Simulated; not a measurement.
## GaAs (F-43m): band gap by G0W0 on HSE06

Aim: the quasiparticle gap of GaAs (F-43m), starting from HSE06.

Main program and level: unnamed code; HSE06, then G0W0 on it, plane waves, PAW.

**The experiments to reproduce.**

- Gap 1.51 eV: band-edge emission energy from PL (direct gap at Gamma); photoluminescence, 633 nm excitation; 77 K; bulk crystal (MBE GaAs matrix around a thin InAs wetting layer on semi-insulating GaAs (100)) (“Photoluminescence of InAs/GaAs quantum dots under direct two-photon excitation”, 2020, pmc:7331710).

- Gap 1.412 ± 0.01 eV: direct gap E0 at Gamma from ellipsometry; variable-angle spectroscopic ellipsometry, parametric critical-point fit; 300 K; bulk crystal (semi-insulating GaAs(001) reference substrate with native oxide) (“Evidence of valence band perturbations in GaAsN/GaAs(001): A combined variable-angle spectroscopic ellipsometry and modulated photoreflectance investigation”, 2008, arxiv:0805.2212).

- Gap 1.418 ± 0.005 eV: direct gap E0 at Gamma from PR; modulated photoreflectance, low-field lineshape fit; 300 K; bulk crystal (semi-insulating GaAs(001) reference substrate) (“Evidence of valence band perturbations in GaAsN/GaAs(001): A combined variable-angle spectroscopic ellipsometry and modulated photoreflectance investigation”, 2008, arxiv:0805.2212).

- Gap 1.42 eV: fundamental direct gap E0 at Gamma, seen as sharp points in Psi and Delta; spectroscopic ellipsometry; 300 K; bulk crystal (semi-insulating GaAs (100) substrate) (“Ellipsometric study of the Electronic Structure of GaMnAs and LT-GaAs”, 2004, arxiv:cond-mat/0404304).

This is a report of a sequence of runs, with most program output left out.

In doubt: masses and optical values from hybrid runs of this build are listed as unsure (step 3), which bears on the screening that GW takes from such a start.

### 1. The structure

The structure is cubic, space group F-43m (No. 216). The conventional cell has a = 5.654 Å, b = 5.654 Å, c = 5.654 Å, α = 90.00°, β = 90.00°, γ = 90.00°. Ga has 4 As at 2.45 Å nearest. Nearest to As lie 4 Ga at 2.45 Å. Farther neighbours are not listed.

Coordinates:

```cif
data_structure
_symmetry_space_group_name_H-M 'P 1'
_symmetry_Int_Tables_number 1
_cell_length_a 3.9978
_cell_length_b 3.9978
_cell_length_c 3.9978
_cell_angle_alpha 60.000
_cell_angle_beta 60.000
_cell_angle_gamma 60.000
_cell_volume 45.18
loop_
_atom_site_label
_atom_site_type_symbol
_atom_site_fract_x
_atom_site_fract_y
_atom_site_fract_z
_atom_site_occupancy
Ga1 Ga 0.00000 0.00000 0.00000 1
As2 As 0.25000 0.25000 0.25000 1
```

The cell and positions come from the Crystallography Open Database and are kept as given unless a step says otherwise.

### 2. HSE06 levels on the mesh and at the corners of the zone

The screened hybrid is the usual rung above semilocal functionals: a quarter of exact exchange, cut off beyond a few ångström.

This step: DFT, HSE06, plane waves, PAW; PAW set soft_1.

File input.yaml:

```yaml
crystal:
  lattice:
    - [0.0, 2.82685, 2.82685]
    - [2.82685, 0.0, 2.82685]
    - [2.82685, 2.82685, 0.0]
  atoms:
    - { symbol: Ga, position: [0.0, 0.0, 0.0] }
    - { symbol: As, position: [0.25, 0.25, 0.25] }
kpoints:
  mp_grid: { grid: [4, 4, 4] }
  band_path:
    path:
      - [0.0, 0.0, 0.0]
      - [-0.5, -0.5, 0.0]
      - [-0.375, -0.375, 0.25]
      - [-0.375, 0.0, 0.375]
      - [0.0, 0.0, 0.5]
      - [-0.5, -0.25, 0.25]
    npoints: 1
hamiltonian:
  xc: hse06
  pseudopotentials: { kind: paw, paw: { folder: soft_1 } }
scf:
  occupations: { method: fixed }
  n_extra_bands: 4
output:
  eigenvalues: true
```

On the command line:

```sh
$ dft run input.yaml --threads 3 --pin off --max-ram 92160MiB --backend cuda --events-out ev --progress --plain --runs-dir out --devices 1 --max-vram 13GiB
```

Elapsed: 21 s, on 1 × NVIDIA H100 80GB HBM3 (shared by 6 runs) with 3 threads of AMD EPYC 7R13 (Zen 3), shared host; peak memory 1 GiB; 24 s of CPU time.

This step gave:

| Quantity | Value |
| --- | --- |
| gap | 1.474 eV |
| valence top at | Γ |
| conduction bottom at | Γ |
| least direct gap | 1.474 eV |
| exact-exchange fraction | 0.25 |

The gap is direct, at Γ.

### 3. One-shot GW

Now the one-shot GW correction: screening in the RPA, then the self-energy of the levels asked for. This step takes hard PAW files.

This step: G0W0 on HSE06, plane waves, PAW.

File input.yaml:

```yaml
crystal:
  lattice:
    - [0.0, 2.82685, 2.82685]
    - [2.82685, 0.0, 2.82685]
    - [2.82685, 2.82685, 0.0]
  atoms:
    - { symbol: Ga, position: [0.0, 0.0, 0.0] }
    - { symbol: As, position: [0.25, 0.25, 0.25] }
kpoints:
  mp_grid: { grid: [8, 8, 8] }
hamiltonian:
  xc: hse06
  pseudopotentials: { kind: paw, source: dft }
scf:
  occupations: { method: fixed }
gw:
  n_empty_bands: 405
  ecut_chi: 250
  qp_bands: [v2, c2]
  qp_kpoints: band_edges
  screening: { model: contour_deformation }
```

Wall time 8.7 min (1 × NVIDIA H100 80GB HBM3 (shared by 6 runs) with 3 threads); peak memory 12 GiB.

Numbers from this step:

```
bands summed                                 : 423
RPA ε∞ on this mesh (eigenvalues)            : 10.23, 10.23, 10.23
plane waves in the screening matrix          : 411
q-points in the mesh                         : 512
G0W0 gap on the mesh                         : 1.688 eV
k of the valence top                         : 0, 0, 0
k of the conduction bottom                   : 0, 0, 0
starting gap on the mesh                     : 1.418 eV
Z at the valence top                         : 0.7937
Z at the conduction bottom                   : 0.8052
least direct G0W0 gap on the computed points : 1.688 eV
```

The gap on the mesh goes from 1.42 eV to 1.69 eV, a correction of +0.27 eV. Between the two edge states, bare exchange in place of the xc potential would open the gap by 4.84 eV, and correlation takes back 4.57 eV. The start differs from the 1.47 eV found before because mesh and files differ.

Limits: finite bands, cutoff and mesh; no spin-orbit coupling. v1 is the top filled band, c1 the lowest empty one. Levels before and after the correction, in eV, zero at the valence-band top of each column:

```tsv
	conduction bottom	valence top
HSE06	1.42	0.00
G0W0	1.69	0.00
```

```tsv
	level	occupation	energy (eV)
HSE06	Γ v2-v1	2	0.000
HSE06	Γ c1	0	1.418
HSE06	Γ c2	0	4.537
G0W0	Γ v2-v1	2	0.000
G0W0	Γ c1	0	1.688
G0W0	Γ c2	0	4.773
```

The parts of the quasiparticle energy at the two band edges (eV; QP = start + Σx + Σc − Vxc):

```tsv
run	edge	start	Σx	Σc	Vxc	Z	QP
G0W0	valence top	8.44	-16.67	0.73	-15.52	0.79	8.02
G0W0	conduction bottom	9.86	-11.54	-3.84	-15.22	0.81	9.70
```

For a hybrid start, Vxc holds its share of exact exchange.

### 4. Outcome

```
HSE06 gap            : 1.47 eV, direct
G0W0 gap on the mesh : 1.69 eV, from k = Γ to k = Γ
GW settings          : 8×8×8 mesh, 405 empty bands, screening to 250 eV, hard PAW files
known limits         : not at the basis limit; no spin-orbit coupling
```

What this shows: The correction moves the gap on the mesh from 1.42 eV to 1.69 eV (+0.27 eV): the valence edge shifts by −0.42 eV and the conduction edge by −0.15 eV on the run's own scale. Z is 0.79 and 0.81 at the edges, as usual for well-defined quasiparticles. The GW step took 8.7 min, about 24 times the 21 s of the HSE06 step. Bands and cutoff are finite, so the gap is not at the basis limit. The miss can reach some tenths of an eV and take either sign; the mesh is an error of its own. Against experiment, by G0W0@HSE06: the direct gap of 1.69 eV lies +0.18 eV from the measured 1.51 eV (exciton, 77 K, 2020); the direct gap of 1.69 eV lies +0.28 eV from the measured 1.412 ± 0.01 eV (direct, 300 K, 2008); the direct gap of 1.69 eV lies +0.27 eV from the measured 1.418 ± 0.005 eV (direct, 300 K, 2008); the direct gap of 1.69 eV lies +0.27 eV from the measured 1.42 eV (direct, 300 K, 2004). An exciton line or allowed optical edge lies below the quasiparticle gap by the binding energy; a forbidden edge can push the onset above it. The calculation has static nuclei and no excitons; a measured gap holds zero-point and thermal motion, which mostly lowers it. The many-body steps are scalar-relativistic: spin-orbit coupling is not in them.

[Paths, hosts, dates, memory and timing lines, banners, echoed tables and standing remarks are left out of the program output.]

[Logs are printed without paths, hosts, clocks, repeated set-up lines and the standing remarks that a program may print on its own settings, such as how far it seeks lower states.]

[Runs of the session that timed out or met a known fault of the program may be left out.]

[Cells called generated may have been cut or substituted from an entry of the Crystallography Open Database or the Materials Project.]

[Hosts, paths, dates, database ids (printed as entryN), source tags and the programs' standing remarks are cut or masked in the printed files.]
